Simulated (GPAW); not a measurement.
Consider KBiO3 (Pm-3m).

```
Bi K O
1.0
     4.28420    0.00000    0.00000
     0.00000    4.28420    0.00000
     0.00000    0.00000    4.28420
Bi K O
1 1 3
Direct
  0.50000 0.50000 0.50000
  0.00000 0.00000 0.00000
  0.00000 0.50000 0.50000
  0.50000 0.00000 0.50000
  0.50000 0.50000 0.00000
```

Absorber: atom 3, with 2 Bi at 2.14 Å (linear, site symmetry 4/mmm). Method: GPAW, LDA, excited-electron core hole (neutral cell), 20-atom cell with 7.4 Å between holes, 5×5×5 k points, dipole transitions, Gaussian full width 0.9 eV up to 4 eV, rising linearly to 3.5 eV at 25 eV, without spin-orbit coupling.

**Question.** What does the O K edge look like?

Main maxima up to 24 eV above the zero (height): 1.0 eV (1.27), 6.5 eV (2.69), 8.3 eV (2.53) and 18.9 eV (1.06). A K edge sees empty p states on the absorber. The total-energy difference is 531.43 eV. One term is added: -8.83 eV, since the hole is spin-paired here and a spin-polarised one costs that much less in the free atom (computed apart). The photon energy is then 522.60 eV. The functional leaves an error in such absolute values: in the free atom LDA prices this hole 4.1 eV below PBE (computed apart), and PBE is itself good to a few eV.

The O K spectrum (energy from the lowest empty level; intensity scaled to a mean of 1 over the first 20 eV):

```csv
E (eV),intensity
-2.0,0.00
-1.5,0.00
-1.0,0.00
-0.5,0.07
0.0,0.32
0.5,0.85
1.0,1.27
1.5,0.99
2.0,0.59
2.5,0.31
3.0,0.20
3.5,0.09
4.0,0.04
4.5,0.08
5.0,0.39
5.5,1.13
6.0,2.17
6.5,2.69
7.0,2.45
7.5,2.30
8.0,2.48
8.5,2.48
9.0,2.04
9.5,1.49
10.0,1.22
10.5,1.12
11.0,1.01
11.5,0.89
12.0,0.81
12.5,0.73
13.0,0.61
13.5,0.45
14.0,0.32
14.5,0.27
15.0,0.31
15.5,0.40
16.0,0.54
16.5,0.68
17.0,0.81
17.5,0.92
18.0,1.00
18.5,1.05
19.0,1.06
19.5,1.03
20.0,0.94
20.5,0.82
21.0,0.72
21.5,0.65
22.0,0.63
22.5,0.65
23.0,0.68
23.5,0.72
24.0,0.78
24.5,0.85
25.0,0.94
25.5,1.05
26.0,1.17
26.5,1.28
27.0,1.37
27.5,1.45
28.0,1.50
28.5,1.52
29.0,1.53
29.5,1.51
30.0,1.47
30.5,1.40
31.0,1.32
31.5,1.24
32.0,1.15
```

The unit cell's mesh shows no gap over 0.35 eV. That is right for a metallic compound; for a small-gap or correlated insulator it would be the fault of the functional or of the assumed magnetic order, and the hole would be screened too well. The structure is a computed Materials Project entry and may be a hypothetical form.

What the underlying runs cost (GPAW, LDA, KBiO3, cutoff 500 eV), all on 4 MPI ranks of Arm Neoverse V2, shared host:

| run | atoms | k-mesh | spectrum's k-mesh | empty bands | core hole | wall time |
| --- | --- | --- | --- | --- | --- | --- |
| SCF | 5 | 6×6×6 | – | – | – | 12 s |
| core-level spectrum | 20 | 4×4×4 | 5×5×5 | 189 | XCH | 12 min |

[Banner, clock and machine lines of the logs are left out without a mark of their own.]

[Logs are printed without paths, hosts, clocks, repeated set-up lines and the standing remarks that a program may print on its own settings, such as how far it seeks lower states.]

[Hosts, paths, dates, database ids (printed as entryN), source tags and the programs' standing remarks are cut or masked in the printed files.]

[Lists of maxima count a maximum above −3 eV only where it reaches 4 % of the highest in the window and stands out from its surroundings by 2 % of it (1.5 % where it reaches 55 %); shoulders and weaker maxima are passed over, and of the rest the first, up to two pre-edge ones and the few strongest are named.]
